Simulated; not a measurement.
**Phonon-limited resistivity of Bi2Pd (I4/mmm)**

Symmetry: I4/mmm, No. 139, tetragonal system. Conventional cell: a = 3.362 Å, b = 3.362 Å, c = 12.789 Å, α = 90.00°, β = 90.00°, γ = 90.00°. Bi has 4 Pd at 2.95 Å nearest. Nearest to Pd lie 8 Bi at 2.95 Å. Farther neighbours are not listed.

```xyz
3
Lattice="-1.6809 1.6809 6.3946 1.6809 -1.6809 6.3946 1.6809 1.6809 -6.3946" Properties=species:S:1:pos:R:3 pbc="T T T"
Bi    0.0000    0.0000    4.6430
Bi    0.0000    0.0000    8.1461
Pd    0.0000    0.0000    0.0000
```

- method: DFT PBEsol, scalar-relativistic, plane waves, PAW
- program: unnamed code
- settings of one run: cutoff 420 eV, 6×6×6 k-mesh, Methfessel-Paxton occupations, smearing width 0.2 eV, 12×12×12 scattering mesh, electron occupations off, 2×2×2 q-mesh
- cost: 6 runs, 19 min in all on 8 threads of Arm Neoverse V2, shared host (the runs of this entry)
- notes: The program’s warnings: eigensolver not converged and phonon interpolation lacks quadrupole term. The resistivity is not converged: the component that moves most changes by 14 % between the two finest meshes at 300 K. No spin–orbit coupling, which matters for Bi. In the run quoted no mode is imaginary at the wavevectors of the 2×2×2 mesh; wavevectors off that mesh are interpolated. Only scattering by harmonic phonons counts; impurities, grain boundaries and thermal expansion are left out.
- run: PBEsol, q 2×2×2, k 6×6×6, scattering 12×12×12
- coupling constant λ: 0.871
- log mean phonon energy ħω_log: 5.88 meV
- states at the Fermi level: 0.625 states/eV/spin/cell
- resistivity at 300 K: 23.1, 23.1, 30.2 μΩ cm (xx, yy, zz)
- Drude plasma energy: 6.88, 6.88, 5.73 eV (xx, yy, zz)
- resistivity times mean free path: 11.2, 11.2, 13.7 × 10⁻¹⁶ Ω m² (xx, yy, zz)
- Hall coefficient at 300 K: -1.0, -1.0, -13 (field along x, y, z) × 10⁻¹¹ m³/C
- change between its two finest scattering meshes: λ 2 %, resistivity at 300 K 14 %
- time of that run: 91 s

On the last rung that gave a resistivity at the base settings (q 2×2×2, k 6×6×6, scattering 12×12×12), Bi2Pd (I4/mmm) has λ = 0.87 and a phonon-limited resistivity of 25.5 μΩ cm at 300 K. The Sommerfeld coefficient follows from γ = (π²/3) k_B² N(E_F)(1 + λ) with both spins counted, 5.51 with the factor and 2.94 without (mJ/(mol K²), run with q 2×2×2, k 6×6×6, scattering 12×12×12).

[Logs are printed without paths, hosts, clocks, repeated set-up lines and the standing remarks that a program may print on its own settings, such as how far it seeks lower states.]

[Hosts, paths, dates, database ids (printed as entryN), source tags and the programs' standing remarks are cut or masked in the printed files.]
